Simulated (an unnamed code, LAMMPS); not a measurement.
## Glassy 29TiO2-71Al2O3 (mol %) (137 atoms): cheaper and dearer calculations compared

Aim: see how far forces, energy, pressure and gap of glassy 29TiO2-71Al2O3 (mol %) (137 atoms) move when the settings change, and what each change costs. A setting counts as converged where the r.m.s. difference of forces stays under 1 % of the r.m.s. force.

Main program and level: unnamed code; Kohn-Sham DFT, PBE, PAW (set soft_2), plane waves.

This is a report of a sequence of runs, with most program output left out.

## 1. Set-up

The cell holds 137 atoms: 9 Ti, 44 Al and 84 O. Its edges and angles: a = 11.399 Å, b = 11.399 Å, c = 11.399 Å, α = 90.0°, β = 90.0°, γ = 90.0°. 137 atoms (9 Ti, 44 Al, 84 O) placed at random at 3.12 g/cm³, melted at 4000 K for 10 ps at fixed volume with the Morse and Coulomb pair potential with partial charges (Pedone, Malavasi, Menziani, Cormack and Segre, J. Phys. Chem. B 110, 11780 (2006)). Quenched from 4000 K to 300 K at 1000 K/ps and fixed volume, held 10 ps at zero pressure.

What the set-up can't give: The quench rate of 1000 K/ps far exceeds what a furnace or splat quench reaches, so expect more defects and frozen-in strain than in a real sample. The network of bonds at the start is that of the classical potential that made the cell, and needn't be the one that DFT or experiment would give. Only the Γ point is sampled in the main run, in a cell whose shortest periodic width is 11 Å.

## 2. The classical run that made the cell

A classical potential supplies the starting structure, since it reaches far longer times than DFT.

This step: classical MD, Morse and Coulomb pair potential with partial charges (Pedone, Malavasi, Menziani, Cormack and Segre, J. Phys. Chem. B 110, 11780 (2006)) (LAMMPS 22 Jul 2025 - Update 4).

File in.lmp:

```
# melt-quench of Ti9Al44O84
units metal
atom_style charge
boundary p p p
region box block 0 11.6433 0 11.6433 0 11.6433
create_box 3 box
mass 1 47.8670   # Ti
mass 2 26.9815   # Al
mass 3 15.9990   # O
create_atoms 1 random 9 154481 NULL overlap 1.5 maxtry 2000
create_atoms 2 random 44 154488 NULL overlap 1.5 maxtry 2000
create_atoms 3 random 84 154495 NULL overlap 1.5 maxtry 2000
pair_style hybrid/overlay pedone 5.5 coul/long 8.0
pair_coeff * * coul/long
pair_coeff 1 3 pedone 0.024235 2.254703 2.708943 1   # Ti-O
pair_coeff 2 3 pedone 0.361581 1.900442 2.164818 0.9   # Al-O
pair_coeff 3 3 pedone 0.042395 1.379316 3.618701 22   # O-O
set type 1 charge 2.4
set type 2 charge 1.8
set type 3 charge -1.2
kspace_style pppm 1.0e-4
neigh_modify delay 0 every 1 check yes
thermo_style custom step time temp pe press density
thermo_modify norm yes
timestep 0.002
thermo 100
min_style cg
minimize 1e-4 1e-4 200 2000
reset_timestep 0
velocity all create 4000 154482 mom yes dist gaussian
fix lim all nve/limit 0.05
fix lan all langevin 4000 4000 0.2 154483 zero yes
thermo 500
run 1000 post no
# [... 7 lines left out ...]
fix md all nvt temp 4000 300 0.2
run 1850 post no
unfix md
thermo 1666
fix md all npt temp 300 300 0.2 iso 0 0 2
run 5000 post no
unfix md
write_dump all custom glass.dump id type xs ys zs modify sort id
```

On the command line:

```sh
> lmp -in in.lmp -log none -nocite
```

## 3. Plane-wave single point

The first run fixes the reference, at a cutoff of 420 eV.

File input.yaml:

```yaml
crystal:
  lattice:
    - [11.39863, 0.0, 0.0]
    - [0.0, 11.39863, 0.0]
    - [0.0, 0.0, 11.39863]
  atoms:
    - { symbol: Ti, position: [0.36174, 0.73831, 0.83618] }
    - { symbol: Ti, position: [0.07259, 0.92114, 0.37177] }
    - { symbol: Ti, position: [0.40918, 0.21958, 0.39244] }
    - { symbol: Ti, position: [0.80566, 0.57858, 0.201] }
    - { symbol: Ti, position: [0.045, 0.48888, 0.64255] }
    - { symbol: Ti, position: [0.99491, 0.81607, 0.87239] }
    - { symbol: Ti, position: [0.60049, 0.23115, 0.98804] }
    - { symbol: Ti, position: [0.41248, 0.79575, 0.36438] }
    - { symbol: Ti, position: [0.37993, 0.38249, 0.66579] }
    - { symbol: Al, position: [0.34007, 0.97208, 0.9771] }
    - { symbol: Al, position: [0.85414, 0.28708, 0.29124] }
    - { symbol: Al, position: [0.00921, 0.46286, 0.13659] }
    - { symbol: Al, position: [0.86211, 0.25629, 0.05543] }
    - { symbol: Al, position: [0.69273, 0.82327, 0.2791] }
    - { symbol: Al, position: [0.39348, 0.00489, 0.19988] }
    - { symbol: Al, position: [0.11777, 0.27602, 0.75446] }
    - { symbol: Al, position: [0.04593, 0.73152, 0.15565] }
    - { symbol: Al, position: [0.14977, 0.33008, 0.02962] }
    - { symbol: Al, position: [0.82733, 0.68829, 0.6769] }
    - { symbol: Al, position: [0.57891, 0.91136, 0.73963] }
    - { symbol: Al, position: [0.35851, 0.27514, 0.14425] }
    - { symbol: Al, position: [0.25572, 0.52283, 0.19906] }
    - { symbol: Al, position: [0.8349, 0.91074, 0.5093] }
    - { symbol: Al, position: [0.76423, 0.05836, 0.669] }
    - { symbol: Al, position: [0.13966, 0.79675, 0.63399] }
    - { symbol: Al, position: [0.70057, 0.10044, 0.17484] }
    - { symbol: Al, position: [0.35471, 0.2259, 0.86859] }
    - { symbol: Al, position: [0.39535, 0.4706, 0.95608] }
    - { symbol: Al, position: [0.95973, 0.13825, 0.42506] }
    - { symbol: Al, position: [0.53502, 0.63139, 0.18663] }
    - { symbol: Al, position: [0.75795, 0.97716, 0.92338] }
    - { symbol: Al, position: [0.14777, 0.09147, 0.15307] }
    [... 99 atom lines left out ...]
    - { symbol: O, position: [0.99915, 0.31901, 0.0595] }
    - { symbol: O, position: [0.70472, 0.33877, 0.33406] }
    - { symbol: O, position: [0.72297, 0.83184, 0.43121] }
    - { symbol: O, position: [0.72736, 0.33515, 0.01574] }
    - { symbol: O, position: [0.77014, 0.57199, 0.36462] }
    - { symbol: O, position: [0.87968, 0.79055, 0.58197] }
kpoints:
  mp_grid: { grid: [1, 1, 1] }
hamiltonian:
  xc: pbe
scf:
  occupations: { method: fixed }
output:
  forces: true
  stress: true
  populations: intrinsic
  dos:
    method: { smearing: { sigma: 0.15 } }
    de: 0.1
    projected: { site_lists: { Al: [Al], O: [O], Ti: [Ti] } }
  eigenvalues: true
  write_density: true
  write_potential: true
  volumetric_format: npy
```

On the command line:

```sh
> dft run input.yaml --threads 8 --pin off --max-ram 15872MiB --backend cpu --events-out ev --progress --plain --runs-dir out
```

The job ended after 16 s (8 threads of Intel Xeon Platinum 8488C (Sapphire Rapids), shared host; peak memory 2.4 GiB).

The run gave:

| Property | Result |
| --- | --- |
| free energy | -93981.3837 eV |
| free energy per atom | -685.9955 eV/atom |
| SCF cycles | 11 |
| pressure | 11.18 GPa |
| r.m.s. force component | 1.031 eV/Å |
| longest force | 4.22 eV/Å |
| Fermi energy | 6.508 eV |
| gap (highest filled to lowest empty level) | 1.751 eV |

The r.m.s. force component of 1.0 eV/Å and the pressure of 11 GPa set the scale for the differences below.

## 4. Spin polarised

Spin is switched on, but no starting moments are typed.

input.yaml, the sections that differ from step 3:

```yaml
output:
  forces: true
  stress: true
  populations: intrinsic
  dos:
    method: { smearing: { sigma: 0.1 } }
    de: 0.1
    projected: { site_lists: { Al: [Al], O: [O], Ti: [Ti] } }
  eigenvalues: true
magnetization:
  spin_polarized: true
# crystal, kpoints, hamiltonian, scf: as in step 3
```

Run time: 84 s. Hardware: 8 threads; peak memory 3.6 GiB; 10 min of CPU time.

The program notes that spin was on with no starting moments.

Forces differ from the reference by 0.021 meV/Å r.m.s., 0.002 % of their size. It took 84 s and 16 cycles; the reference's time can't be set against it, since the two runs asked for unlike analyses. The run ended on the unpolarised solution; from a start without moments that doesn't show that none is preferred.

Numbers from this run:

```yaml
free_energy: -93981.3837 eV
free_energy_per_atom: -685.9955 eV/atom
scf_cycles: 16
pressure: 11.18 GPa
r_m_s_force_component: 1.031 eV/Å
longest_force: 4.22 eV/Å
fermi_energy: 6.508 eV
spacing_of_highest_filled_and_lowest_empty_level: 1.751 eV
```

Length of the force by element and coordination:

| element | coordination | atoms | mean length of the force (eV/Å) | spread | least | most |
| --- | --- | --- | --- | --- | --- | --- |
| Al | all | 44 | 1.85 | 0.796 | 0.384 | 4.22 |
| Al | 4 | 24 | 1.90 | 0.695 | 0.810 | 3.60 |
| Al | 5 | 20 | 1.79 | 0.899 | 0.384 | 4.22 |
| O | all | 84 | 1.44 | 0.669 | 0.124 | 3.41 |
| O | 2 | 13 | 1.91 | 0.840 | 0.552 | 3.41 |
| O | 3 | 66 | 1.38 | 0.599 | 0.124 | 3.33 |
| O | 4 | 5 | 0.999 | 0.358 | 0.632 | 1.62 |
| Ti | all | 9 | 2.08 | 0.972 | 0.831 | 3.75 |
| Ti | 4 | 1 | 3.14 | 0 | 3.14 | 3.14 |
| Ti | 5 | 4 | 2.23 | 1.11 | 0.854 | 3.75 |
| Ti | 6 | 4 | 1.66 | 0.634 | 0.831 | 2.45 |

Intrinsic-atomic-orbital charges by element and coordination:

| element | coordination | atoms | mean charge (e) | spread | least | most |
| --- | --- | --- | --- | --- | --- | --- |
| Al | all | 44 | 1.33 | 0.0295 | 1.27 | 1.39 |
| Al | 4 | 24 | 1.34 | 0.0291 | 1.27 | 1.39 |
| Al | 5 | 20 | 1.31 | 0.0204 | 1.28 | 1.34 |
| O | all | 84 | -0.849 | 0.0712 | -0.962 | -0.651 |
| O | 2 | 13 | -0.810 | 0.0956 | -0.962 | -0.651 |
| O | 3 | 66 | -0.857 | 0.064 | -0.941 | -0.713 |
| O | 4 | 5 | -0.839 | 0.0486 | -0.889 | -0.749 |
| Ti | all | 9 | 1.44 | 0.0394 | 1.35 | 1.50 |
| Ti | 4 | 1 | 1.35 | 0 | 1.35 | 1.35 |
| Ti | 5 | 4 | 1.45 | 0.0157 | 1.43 | 1.47 |
| Ti | 6 | 4 | 1.45 | 0.0316 | 1.42 | 1.50 |

Density of states as counts of states in windows of 1 eV (from the Fermi level), total and the larger projections:

| from (eV) | to (eV) | total up | total down | O p | Ti d | Al p | O s |
| --- | --- | --- | --- | --- | --- | --- | --- |
| -18 | -17 | 31.0 | 31.0 | 0.3 | 1.2 | 7.5 | 50.3 |
| -17 | -16 | 12.1 | 12.1 | 0.1 | 0.4 | 2.4 | 20.1 |
| -16 | -15 | 2.4 | 2.4 | 0.0 | 0.1 | 0.5 | 4.0 |
| -15 | -8 | 0.0 | 0.0 | 0.0 | 0.0 | 0.0 | 0.0 |
| -8 | -7 | 10.0 | 10.0 | 15.1 | 0.5 | 1.1 | 0.4 |
| -7 | -6 | 22.9 | 22.9 | 34.4 | 1.4 | 3.7 | 1.1 |
| -6 | -5 | 31.7 | 31.7 | 48.8 | 2.9 | 7.0 | 1.3 |
| -5 | -4 | 41.2 | 41.2 | 66.8 | 4.5 | 7.0 | 1.2 |
| -4 | -3 | 46.2 | 46.2 | 79.7 | 4.3 | 4.9 | 1.1 |
| -3 | -2 | 47.4 | 47.4 | 86.5 | 2.7 | 2.7 | 0.8 |
| -2 | -1 | 36.2 | 36.2 | 67.8 | 1.6 | 1.4 | 0.5 |
| -1 | 0 | 15.7 | 15.7 | 29.5 | 0.6 | 0.6 | 0.2 |
| 0 | 1 | 0.7 | 0.7 | 1.4 | 0.0 | 0.0 | 0.0 |
| 1 | 2 | 1.6 | 1.6 | 0.4 | 2.5 | 0.0 | 0.0 |
| 2 | 3 | 12.5 | 12.5 | 3.6 | 19.7 | 0.6 | 0.3 |
| 3 | 4 | 13.0 | 13.0 | 3.9 | 18.6 | 0.9 | 0.9 |
| 4 | 5 | 11.3 | 11.3 | 3.9 | 13.0 | 1.9 | 1.9 |

With fixed occupations the program's Fermi level is the highest filled level; weight inside the gap is the broadening of levels at its edges.

Between -26 and -18 eV lie 77 more states.

The stored curve holds about 672 of the 744 electrons; the rest, give or take the few that broadening carries across the Fermi level, lie in deeper levels below its range.

The levels nearest the highest filled one (over half full), pooled over k-points and spins:

| level less the highest filled one (eV) | occupation |
| --- | --- |
| -0.266 | 1 |
| -0.266 | 1 |
| -0.138 | 1 |
| -0.138 | 1 |
| 0 | 1 |
| 0 | 1 |
| 1.75 | 0 |
| 1.75 | 0 |
| 1.97 | 0 |
| 1.97 | 0 |
| 2.08 | 0 |
| 2.08 | 0 |

## 5. JTH PAW set (1380 eV)

Another set of potentials is tried, to see how much of the result hangs on them. Both sets freeze the same number of core electrons. Besides, the cutoff goes from 420 to 1380 eV.

This step: Kohn-Sham DFT, PBE, PAW (jth set), plane waves (unnamed code).

input.yaml, the sections that differ from step 4:

```yaml
hamiltonian:
  xc: pbe
  pseudopotentials: { kind: paw, source: jth }
output:
  forces: true
  stress: true
  populations: true
  dos:
    method: { smearing: { sigma: 0.15 } }
    de: 0.1
    projected: { site_lists: { Al: [Al], O: [O], Ti: [Ti] } }
  eigenvalues: true
# crystal, kpoints, scf: as in step 4
# magnetization: removed
```

Elapsed: 89 s, on 8 threads; peak memory 13 GiB.

Notices of the run: radial quadrature taken.

Keys that differ from the reference: hamiltonian.pseudopotentials.kind = "paw" and hamiltonian.pseudopotentials.source = "jth".

Forces differ from the reference by 45 meV/Å r.m.s., 4.3 % of their size; the pressure by +0.75 GPa and the gap by -0.0083 eV. It took 89 s and 17 cycles; the reference's time can't be set against it, since the two runs asked for unlike analyses.

## 6. K-mesh 2×2×2

A denser mesh tests the sampling of the Brillouin zone.

This step: Kohn-Sham DFT, PBE, PAW (set soft_2), plane waves (unnamed code).

input.yaml: that of step 5 with these lines changed.

```diff
@@ -8,6 +8,5 @@
 kpoints:
-  mp_grid: { grid: [1, 1, 1] }
+  mp_grid: { grid: [2, 2, 2] }
 hamiltonian:
   xc: pbe
-  pseudopotentials: { kind: paw, source: jth }
 scf:
```

The job ended after 2.5 min (8 threads; peak memory 12 GiB).

The program notes that it cut back its work space to fit the memory limit.

Forces differ from the reference by 4.2 meV/Å r.m.s., 0.40 % of their size, within a tolerance of 1 %; the energy by -0.83 meV/atom. It took 2.5 min and 11 cycles; the reference's time can't be set against it, since the two runs asked for unlike analyses.

## 7. Cutoff 600 eV

A higher cutoff tests whether the basis of the reference is converged. It goes from 420 to 600 eV.

input.yaml: that of step 6 with these lines changed.

```diff
@@ -8,3 +8,3 @@
 kpoints:
-  mp_grid: { grid: [2, 2, 2] }
+  mp_grid: { grid: [1, 1, 1] }
 hamiltonian:
@@ -22 +22,3 @@
   eigenvalues: true
+basis:
+  ecutwfc: "600 eV"
```

It took 25 s on 8 threads; peak memory 3.7 GiB; 2.9 min of CPU time.

Forces differ from the reference by 0.94 meV/Å r.m.s., 0.091 % of their size, well within a tolerance of 1 %; the energy by -3.8 meV/atom. It took 25 s and 11 cycles; the reference's time can't be set against it, since the two runs asked for unlike analyses.

## 8. Functional BLYP

BLYP pairs Becke exchange with LYP correlation, a common choice for molecules and liquids; it tends to underbind solids.

This step: Kohn-Sham DFT, BLYP, PAW (set soft_2), plane waves (unnamed code).

input.yaml, the sections that differ from step 7:

```yaml
hamiltonian:
  xc: blyp
output:
  forces: true
  stress: true
  populations: true
  dos:
    method: { smearing: { sigma: 0.08 } }
    de: 0.1
    projected: { site_lists: { Al: [Al], O: [O], Ti: [Ti] } }
  eigenvalues: true
# crystal, kpoints, scf: as in step 7
# basis: removed
```

Run time: 17 s. Hardware: 8 threads; peak memory 2.4 GiB; 1.9 min of CPU time.

Forces differ from the reference by 73 meV/Å r.m.s., 7.1 % of their size; the pressure by +3.0 GPa and the gap by -0.072 eV.

## 9. R2SCAN+rVV10 (500 eV)

The model changes to r2SCAN+rVV10: the semilocal functional is swapped along with the treatment of dispersion, so the differences belong to both. Besides, the cutoff goes from 420 to 500 eV.

This step: Kohn-Sham DFT, r2SCAN+rVV10, PAW (set soft_2), plane waves (unnamed code).

input.yaml: that of step 8 with these lines changed.

```diff
@@ -10,3 +10,4 @@
 hamiltonian:
-  xc: blyp
+  xc: r2scan
+  dispersion: rvv10
 scf:
@@ -18,3 +19,3 @@
   dos:
-    method: { smearing: { sigma: 0.08 } }
+    method: { smearing: { sigma: 0.15 } }
     de: 0.1
```

It took 97 s on 8 threads; peak memory 5.7 GiB.

Keys that differ from the reference: hamiltonian.dispersion = "rvv10" and hamiltonian.xc = "r2scan".

Forces differ from the reference by 74 meV/Å r.m.s., 7.2 % of their size; the pressure by -6.2 GPa and the gap by +0.32 eV. It took 97 s and 12 cycles; the reference's time can't be set against it, since the two runs asked for unlike analyses.

## 10. A run with a doubtful setting

A doubtful change is made on purpose, to see how the program answers.

This step: Kohn-Sham DFT, PBE+U, PAW (set soft_2), plane waves (unnamed code).

input.yaml, the sections that differ from step 9:

```yaml
hamiltonian:
  xc: pbe
  hubbard: { sites: [{ species: Al, l: f, u_eff: 30.0 }] }
scf:
  occupations: { method: fixed }
  max_iter: 75
output:
  forces: true
# crystal, kpoints: as in step 9
```

Run time: 0.08 s. Hardware: 8 threads; peak memory 0.098 GiB.

The run ended with an error.

The program's message: “Error: inconsistent input (hamiltonian.hubbard.sites[].l, hamiltonian.hubbard.sites[].shell): the file of Al doesn't list 4f, and it can't be added: PBE doesn't bind the shell 4f of the free atom, who …”

The fault in the input: a U on a shell that isn't there (hamiltonian.hubbard = {"sites": [{"species": "Al", "l": "f", "u_eff": 30.0}]}). The fix is to take out hamiltonian.hubbard.

## 11. Changed: scf.mixing.preconditioner = "local_kerker"

Changed here: scf.mixing.preconditioner = "local_kerker".

This step: Kohn-Sham DFT, PBE, PAW (set soft_2), plane waves (unnamed code).

input.yaml, the sections that differ from step 10:

```yaml
hamiltonian:
  xc: pbe
scf:
  occupations: { method: fixed }
  mixing: { preconditioner: local_kerker }
output:
  forces: true
  stress: true
  populations: true
  dos:
    method: { smearing: { sigma: 0.1 } }
    de: 0.1
    projected: { site_lists: { Al: [Al], O: [O], Ti: [Ti] } }
  eigenvalues: true
# crystal, kpoints: as in step 10
```

Elapsed: 14 s, on 8 threads; peak memory 2.4 GiB; 93 s of CPU time.

Forces differ from the reference by 0.018 meV/Å r.m.s., 0.0018 % of their size, well within a tolerance of 1 %.

## 12. The ladder side by side

Each row is set against the plane-wave reference (Kohn-Sham DFT, PBE, PAW (set soft_2), plane waves; r.m.s. force component 1.03 eV/Å). Energies are set beside the reference only for runs with its functional, potentials and electron count. The program adds a Pulay correction for the finite basis to its stress, so pressure follows the cutoff otherwise than in a code without one. Times are for 8 threads of Intel Xeon Platinum 8488C (Sapphire Rapids), shared host. The reference's time includes grids, which some other runs skip.

| run | Δ force, r.m.s. (meV/Å) | share of r.m.s. force (%) | Δ energy (meV/atom) | Δ pressure (GPa) | Δ gap (eV) | cycles | time | host memory (GiB) |
| --- | --- | --- | --- | --- | --- | --- | --- | --- |
| reference | - | - | - | - | - | 11 | 16 s | 2.4 |
| spin polarised § | 0.021 | 0.002 | 0 | 0 | -1.0e-4 | 16 | 84 s | 3.6 |
| JTH PAW set (1380 eV) | 44.5 | 4.32 | - | 0.751 | -0.0083 | 17 | 89 s | 13 |
| k-mesh 2×2×2 | 4.16 | 0.403 | -0.831 | 0.0114 | 5.0e-4 | 11 | 2.5 min | 12 |
| cutoff 600 eV | 0.936 | 0.0907 | -3.82 | 0.0038 | 2.0e-4 | 11 | 25 s | 3.7 |
| functional BLYP | 73.1 | 7.09 | - | 2.97 | -0.0721 | 13 | 17 s | 2.4 |
| r2SCAN+rVV10 (500 eV) | 73.8 | 7.16 | - | -6.16 | 0.316 | 12 | 97 s | 5.7 |
| scf.mixing.preconditioner = "local_kerker" | 0.018 | 0.0018 | 0 | 0 | -1.0e-4 | 10 | 14 s | 2.4 |

§ No starting moments were typed, so this run doesn't test for magnetism.

(Continued in part 2 of 2.)

[Logs are printed without paths, hosts, clocks, repeated set-up lines and the standing remarks that a program may print on its own settings, such as how far it seeks lower states.]

[Hosts, paths, dates, database ids (printed as entryN), source tags and the programs' standing remarks are cut or masked in the printed files.]
